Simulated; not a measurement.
# V_F-Pt_Mg in MgF2 (P4_2/mnm), charge −1, part 2 of 2

Wanted: the geometry of V_F-Pt_Mg at charge −1 in MgF2 (P4_2/mnm), and the states that it brings. We take a cell of 72 host atoms with 1 site emptied and Pt put on another atom's site.

Plane-wave PAW DFT, PBEsol; relaxation and single points of a defect supercell at fixed charge in a uniform background.

So far: The structure; Geometry, PBEsol.

**3. Single point**

Level of this step: plane-wave PAW DFT, PBEsol; single point of a charged defect supercell on the structure relaxed with PBEsol; PAW set soft_1.

The relaxed structure is kept and the sampling changed to a 2×2×2 shifted mesh. This run also reports how far each state near the gap is spread, and the spin density at the nuclei.

The sampling is now a 2×2×2 shifted mesh.

File qm1_M2.point/input.yaml:

```yaml
crystal:
  checkpoint: "../qm1_M2.relax.run"
  host: checkpoint
total_charge: -1
basis:
  ecutwfc: 420
  xc_grid: 2
hamiltonian:
  xc: pbesol
  pseudopotentials: { kind: paw, paw: { folder: soft_1 }, xc_functional: pbe }
kpoints:
  mp_grid: { grid: [2, 2, 2], shift: [0.5, 0.5, 0.5] }
magnetization:
  spin_polarized: true
  initial_magnetization: 2
  spin_locking: { lock_magnetization: hard }
scf:
  occupations: { method: fermi_dirac, width: 0.01 }
  max_iter: 80
output:
  forces: true
  eigenvalues: true
  charged_corrections:
    epsilon: [2.03, 2.03, 2.06]
    static_epsilon: [5.73, 5.73, 4.84]
    defect_position: [0.325866, 0.674134, 0.5]
  eigenstates: { localisation: true }
  populations: true
  efg: {}
  band_densities: [{ bands: [v1, v1] }, { bands: [c1, c1] }]
  write_density: true
  write_potential: true
  volumetric_format: npy
checkpoint:
  read: "../qm1_M2.relax.run"
  write: "../qm1_M2.point.run"
  compress: false
  write_wavefunctions: false
  write_every: 100000
```

The run is started by

```sh
$ dft run input.yaml --threads 4 --pin off --max-ram 15073MiB --backend cpu --events-out ev --progress --plain --runs-dir out
```

Numbers of over 12 decimals in the logs are rounded to 6 here.

The log of the run:

```text
[...]
crystal.checkpoint: the structure is that of <dir>, a `relax` run, at its step 8: its result, under pbesol at a charge of -1 e; 71 atoms read, 0 with a starting moment; crystal.structure_sha256 for this input is
Pt: output.efg is read without spin–orbit coupling, which moves field gradients at and beside such atoms by some per cent and up to a factor of two; PAW files take it under magnetization.noncollinear and magnetization.spin_orbit
[...]
Crystal: 71 atoms, lattice volume = 791.292 Å³
Basis set: ecut = 420 eV, 15483 PW (Γ), exchange–correlation on 128×128×128 points (8 copies of the dense FFT grid, shifted against one another)
Bands: 361, of which v1, the nominal top of the filled ones, is band 289 counted from 1 (288 counted from 0)
Symmetry: 1 space group operations
[...]
k-points: 4 of 8 (time reversal used)
[...]
Stability of the state it starts from, as read at its close in the collinear treatment: not read negative (Ritz values of 1 − χ₀K, real part plus size of imaginary part, from 1.1 to 1.4, by its mixing steps under no symmetry); [...]
Starting moments: Σ|m| = 2 μB on 71 of 71 sites; this step starts from the density that it was given
[...]
iter 1 solved again at ethr=3.33e-8 eV; its pass at ethr=3.10e-3 eV (dr2=1.92e-4 eV) is discarded
[...]
SCF iter   4: F=-94086.060807 eV  HF=-94086.060807 eV  |F-HF|=1.02e-9  |Δ(HF+E_count)|=   9.29e-8  Δρ=9.00e-7 (↑5.47e-7 ↓9.00e-7)  dr2=5.48e-9  dr2_m=1.91e-9  M=2.000 μB ∫|m|=2.056 μB  ethr=1.68e-11  ⟨swp⟩=7.1  Hψ=15230  notcnv=0
SCF 1 converged in 4 iterations: F = -94086.060807 eV  dr2 = 5.48e-9
[...]
SCF converged after 4 iterations
Magnetization: 2.0000 μB (290.0000 up, 288.0000 down)
Absolute magnetization: 2.0558 μB (∫|ρ↑−ρ↓|, with the PAW one-centre terms)
[...]
Per-site moments (μB) at R_I (Å): [(0.00013402, 0.818326), (2.2171516846976223e-5, 0.818923), (0.000215571, 0.824369), [... 68 left out ...]
Free energy (F): -94086.060807 eV
[...]
Internal energy: -94086.060807 eV  (E = F + TS)
E sigma→0 (E₀):  -94086.060807 eV
Fermi energy:    6.574899 (↑ 8.241322, ↓ 6.170999) eV
[...]
--- Forces (eV/Å), atoms counted from 1 ---
  atom   1  Mg     0.00066547     0.00063598     0.00067506
  atom   2  Mg     0.00168258    -0.00166426    -0.00023178
  [... 16 atoms left out ...]
  atom  19  Mg    -0.00064305     0.00109765    -0.00959959
  [... 5 atoms left out ...]
  atom  25  Pt     0.00370149    -0.00445184    -0.00061783
  [... 1 atom left out ...]
  atom  27  F      0.00057373     0.00480826    -0.00546902
  atom  28  F     -0.00275786    -0.00031951    -0.00341619
  atom  29  F     -0.00179681     0.00160512     0.00033376
  atom  30  Mg    -0.00174713     0.00075800     0.00880102
  [... 1 atom left out ...]
  atom  32  F     -0.00003935     0.00281992     0.00359162
  [... 1 atom left out ...]
  atom  34  F     -0.00508794    -0.00023213     0.00564240
  [... 26 atoms left out ...]
  atom  61  Mg     0.00283944    -0.00203973    -0.00284519
  [... 5 atoms left out ...]
  atom  67  Mg     0.00244951    -0.00285898     0.00308822
  [... 4 atoms left out ...]
  max |Σ_I F_I| component: 2.62e-5 eV/Å
--- PAW observables at the nuclei: V_zz in 10²¹ V/m², potentials from the cell's mean, atoms counted from 1 ---
  [... 36 lines on atoms farther from the defect left out ...]
  atom  19  Mg V_zz =    +0.341006   η = 0.6134   by run symmetry: allowed
            electrostatic potential = -1100.693431 V   contact ρ = 7790.689097 e/Å³   contact ρ_s (e/Å³): all electrons +0.020028, valence +0.019602
  [... 10 lines on atoms farther from the defect left out ...]
  atom  25  Pt V_zz =   -43.422755   η = 0.0653   by run symmetry: allowed
[...]
atom  27  F  V_zz =    -6.220667   η = 0.3796   by run symmetry: allowed
[...]
atom  28  F  V_zz =    -6.217385   η = 0.3792   by run symmetry: allowed
[...]
atom  29  F  V_zz =    -3.453879   η = 0.8679   by run symmetry: allowed
[...]
atom  30  Mg V_zz =    +0.340426   η = 0.6161   by run symmetry: allowed
[...]
atom  32  F  V_zz =    -6.219826   η = 0.3795   by run symmetry: allowed
[...]
atom  34  F  V_zz =    -6.224087   η = 0.3806   by run symmetry: allowed
[...]
atom  61  Mg V_zz =    +0.291935   η = 0.2841   by run symmetry: allowed
[...]
atom  67  Mg V_zz =    +0.291443   η = 0.2850   by run symmetry: allowed
[...]
F Makov-Payne    = n/a  (the rows are of the electrons' constant alone; dft place-levels tells what screens the charge)
[...]
--- Band table (eV; the first three rows and the last of 8) ---
[...]
[... further k-points left out ...]
--- Löwdin populations: 71 sites ---
  site symbol       q [e]    m [muB]
     0     Mg      8.3467     0.0003
     1     Mg      8.3468     0.0002
  [... 16 atoms left out ...]
    18     Mg      8.3485     0.0026
  [... 5 atoms left out ...]
    24     Pt     17.8221     1.4459
  [... 1 atom left out ...]
    26      F      7.7286     0.0707
    27      F      7.7287     0.0707
    28      F      7.7849    -0.0002
    29     Mg      8.3485     0.0026
  [... 1 atom left out ...]
    31      F      7.7287     0.0707
  [... 1 atom left out ...]
    33      F      7.7286     0.0708
  [... 26 atoms left out ...]
    60     Mg      8.4514     0.0570
  [... 5 atoms left out ...]
    66     Mg      8.4514     0.0570
  [... 4 atoms left out ...]
  spilling = 0.004516 (of n_electrons = 578.000000)
--- Band densities, each state counted as filled ---
  window                                       electrons  max residual (eV)  cut levels
  bands: [v1, v1]                    1.000000 + 1.000000             2.0e-4           0
  bands: [c1, c1]                    1.000000 + 1.000000             1.7e-4           0
```

The job ended after 3.3 min (4 threads of Arm Neoverse V2, shared host; peak memory 5.4 GiB; 12 min of CPU time).

The column dr2 measures how far the density is from self-consistency, as an energy; F and HF (Harris–Foulkes) agree once it is small.

Under PBEsol at a 2×2×2 shifted mesh the largest force component on this structure is 0.01 eV/Å.

From eigenstates.tsv, first k-point; energies on the run's zero. The participation number counts the atoms that a state is spread over, of 71; bands count from 0.

```csv
spin,band,energy (eV),occupation,participation,largest share on,share
down,282,2.515,1.00,2.6,F29,0.60
down,283,2.790,1.00,1.5,F29,0.81
down,284,5.211,1.00,1.6,Pt25,0.78
down,285,5.310,1.00,1.4,Pt25,0.85
down,286,5.412,1.00,1.5,Pt25,0.81
down,287,5.674,1.00,1.3,Pt25,0.86
down,288,6.668,0.00,1.6,Pt25,0.79
down,289,7.335,0.00,3.7,Pt25,0.50
down,290,10.045,0.00,66.1,F39,0.02
down,291,10.834,0.00,39.9,Pt25,0.08
down,292,11.017,0.00,54.2,Pt25,0.04
up,284,4.616,1.00,1.4,Pt25,0.85
up,285,4.801,1.00,1.6,Pt25,0.79
up,286,4.899,1.00,1.6,Pt25,0.79
up,287,5.119,1.00,1.9,Pt25,0.72
up,288,5.165,1.00,1.4,Pt25,0.85
up,289,6.482,1.00,4.1,Pt25,0.47
up,290,10.009,0.00,66.8,Pt25,0.02
up,291,10.767,0.00,33.3,Pt25,0.10
up,292,10.934,0.00,47.0,Pt25,0.06
up,293,11.464,0.00,48.1,F39,0.04
up,294,11.742,0.00,26.8,Pt25,0.13
```

Under PBEsol at the first k-point of a 2×2×2 shifted mesh, the highest filled state is spin up, spread over 4 of 71 atoms, and the lowest empty one, 0.19 eV above it, is spin down, spread over 2 of 71 atoms.

Valence electrons by atom (Löwdin), nearest atoms first, with the excess over far atoms of the same element, which can also hold differences between inequivalent host sites (the log counts sites from 0):

```csv
atom,distance from the centre (Å),electrons,excess
Pt25,0.07,17.822,-
F32,2.38,7.729,-0.050
F34,2.39,7.729,-0.050
F27,2.39,7.729,-0.050
F28,2.40,7.729,-0.049
Mg67,2.66,8.451,0.105
Mg61,2.67,8.451,0.105
F29,3.06,7.785,0.007
```

The largest moments in the atoms' spheres: Pt25 0.98, F34 0.07, F32 0.07, F27 0.07, F28 0.07, Mg61 0.01 μB.

Isotropic hyperfine couplings from the contact spin densities (Fermi contact term with core polarisation, no dipolar part), the largest:

```csv
atom,isotope,distance from the centre (Å),contact spin density (e/Å³),A (MHz)
Pt25,195Pt,0.07,125,9022.8
F34,19F,2.39,0.774,241.3
F27,19F,2.39,0.773,241.1
F32,19F,2.38,0.773,240.9
F28,19F,2.40,0.772,240.8
F47,19F,3.51,0.146,45.4
F64,19F,3.41,0.131,40.9
F9,19F,3.41,0.131,40.8
F70,19F,3.40,0.131,40.8
F15,19F,3.40,0.131,40.8
```

Spin density in the ab plane at fractional z = 0.500, through the centre, with atoms of Mg and F and Pt within 0.45 Å of it.

Ten even steps from '_' (-0.01 e/Å³) to '@' (0.46 e/Å³), each cell a mean:
```
____________________________________________________
____________________________________________________
____________________________________________________
____________________________________________________
____________________________________________________
__________________..::..____________________________
______________--==--....____________________________
______________==@@%%________________________________
____________..::++**..______________________________
____________....____________________________________
____________....____________________________________
____________________________________________________
____________________________________________________
____________________________________________________
____________________________________________________
____________________________________________________
____________________________________________________
____________________________________________________
____________________________________________________
____________________________________________________
____________________________________________________
____________________________________________________
____________________________________________________
____________________________________________________
```
Columns run along a (9.3 Å), rows up along b (9.3 Å). Atoms in or near the plane, at fractional coordinates: Mg at (0.25, 0.25), F at (0.40, 0.10), F at (0.09, 0.40), Pt at (0.32, 0.68), F at (0.09, 0.91), Mg at (0.75, 0.25), F at (0.90, 0.10), F at (0.59, 0.41), Mg at (0.75, 0.75), F at (0.90, 0.60), F at (0.60, 0.91).

Valence density in the ab plane at fractional z = 0.500, through the centre, with atoms of Mg and F and Pt within 0.45 Å of it. It is the smooth field of the valence electrons, not physical close to the nuclei.

Ten steps, logarithmic in the rise over the least value, from '_' (0 e/Å³) to '@' (24 e/Å³), each cell a mean:
```
::==++==::________________..--++==--..______________
--**%%##==..______________::++%%##++::____________..
--**%%##==..______________::++%%##++::______________
..--++==::________________..--++++--....____________
__......____....::::..______........==##**::________
__________..::==++++--..__________..##@@@@==________
__________::++######++::..________..**%%%%--....____
__________::++##%%%%**--..__________::==--..::----..
..________::==######++::..______________..::++##**--
..________..::==++==--....________________--**%%##==
..__________....::::....__________________::++****--
__......____________________..::..________..::--::..
..--==--::________________::==++==::________________
::**####==..____________..--**%%##==..______________
--**%%##==..______________--**%%##==..______________
::==**++--......__________..--++==::......__________
__..::::..==****::__________........++##**..________
________..##@@@@==________________::##@@%%--________
________..**@@%%==....____________..**%%##::......__
__________..----..::==--..__________..--::::--==--..
..____________..::++##**==..____________..--**##**--
..______________--**%%##==..____________..--##%%##==
..______________::==**++--..______________::++**++--
........__________..::::..__......__________..::::..
```
Columns run along a (9.3 Å), rows up along b (9.3 Å). Atoms in or near the plane, at fractional coordinates: Mg at (0.25, 0.25), F at (0.40, 0.10), F at (0.09, 0.40), Pt at (0.32, 0.68), F at (0.09, 0.91), Mg at (0.75, 0.25), F at (0.90, 0.10), F at (0.59, 0.41), Mg at (0.75, 0.75), F at (0.90, 0.60), F at (0.60, 0.91).

Electrostatic potential energy in the ab plane at fractional z = 0.500, through the centre, with atoms of Mg and F and Pt within 0.45 Å of it. With pseudopotentials it is smooth inside the atoms' cores, unlike the true potential.

Ten even steps from '0' (-60 eV) to '9' (12 eV), each cell a mean:
```
97679999999999866899999999
84237999999999523699999999
94347999999999533699999999
98679999999999866887789999
99999998889999999841268999
99999985347999999710048999
99999851004899999720058999
99999830002899999875588889
99999851014899999998885348
99999986458999999999984237
99999999899999999999996458
99999999999999999999999889
98789999999999767999999999
85347999999998423799999999
84236999999998423799999999
97558877899999866887789999
99998423689999999741268999
99997100489999998610058999
99997200589999999720168999
99998755887899999875688789
99999888853479999998884348
99999999842369999999984237
99999999974589999999996458
99999999999999999999999999
```
Columns run along a (9.3 Å; values clipped at the 3rd and 97th percentile), rows up along b (9.3 Å). Atoms in or near the plane, at fractional coordinates: Mg at (0.25, 0.25), F at (0.40, 0.10), F at (0.09, 0.40), Pt at (0.32, 0.68), F at (0.09, 0.91), Mg at (0.75, 0.25), F at (0.90, 0.10), F at (0.59, 0.41), Mg at (0.75, 0.75), F at (0.90, 0.60), F at (0.60, 0.91).

From the caveats of place-levels on the PBEsol run of this state at a 2×2×2 shifted mesh, each cut to its opening words:

- charge −1 (2 μB): its displacements don't fall off away from the defect: farther atoms stand 0.021 Å off the host's places
- charge −1 (2 μB): flagged: stability check not made

**4. Results**

| Item | Value |
| --- | --- |
| charge | −1 |
| total moment | 2.00 μB, locked in the input |
| energy over the lowest state of this charge, uncorrected | 0.47 eV |
| energy gained in the first finished relaxation of this state as set up | 4.84 eV, from the randomly displaced start |
| largest displacement from the ideal sites | 0.92 Å |
| atoms nearest to the centre | Pt 0.07, F 2.38, F 2.39, F 2.39, F 2.40, Mg 2.66, Mg 2.67 Å |
| correction by place-levels, image charge and alignment (PBEsol) | 0.20 eV |
| highest filled state at the first k-point | spin up, spread over 4 of 71 atoms |
| lowest empty state at the first k-point | 0.19 eV above it, spin down, spread over 2 of 71 atoms |
| largest moment in an atom's sphere | 0.98 μB on Pt25 |
| largest contact hyperfine coupling | 9023 MHz (195Pt, Pt25) |

**Reading.** At charge −1 the cell relaxes by 4.84 eV from its start (a figure that depends in part on that start) in its first finished relaxation; after the last one (PBEsol) atoms stand up to 0.92 Å from the ideal sites; at the first k-point the highest filled state is spread over 4 of 71 atoms and the lowest empty one lies 0.19 eV above it. place-levels (PBEsol) holds charge −1 at 0 μB (lowest) and 2 μB (0.48 eV over the lowest), and puts (0/−1) at 4.62 eV above the valence top, with a gap of 6.89 eV. Another run of this charge, with another spin or start, lies 0.47 eV lower under PBEsol at a 2×2×2 shifted mesh, so this is not the ground state. The energy fell by 4.843 eV from the randomly displaced start; against the sites as typed, Pt25 ends farthest off, by 0.92 Å, once the mean shift is taken out. What this leaves open: PBEsol makes the gap too small and tends to spread out bound carriers; spin–orbit coupling, which can matter with heavy atoms, is left out.

[Logs are printed without paths, hosts, clocks, repeated set-up lines and the standing remarks that a program may print on its own settings, such as how far it seeks lower states.]

[Hosts, paths, dates, database ids (printed as entryN), source tags and the programs' standing remarks are cut or masked in the printed files.]

[A defect's name tells the site on which it was built; relaxed atoms can leave that site.]

[For some hosts the program warned that the k-mesh of the response run may be too coarse for force constants and the static dielectric constant; such warnings are not shown here.]
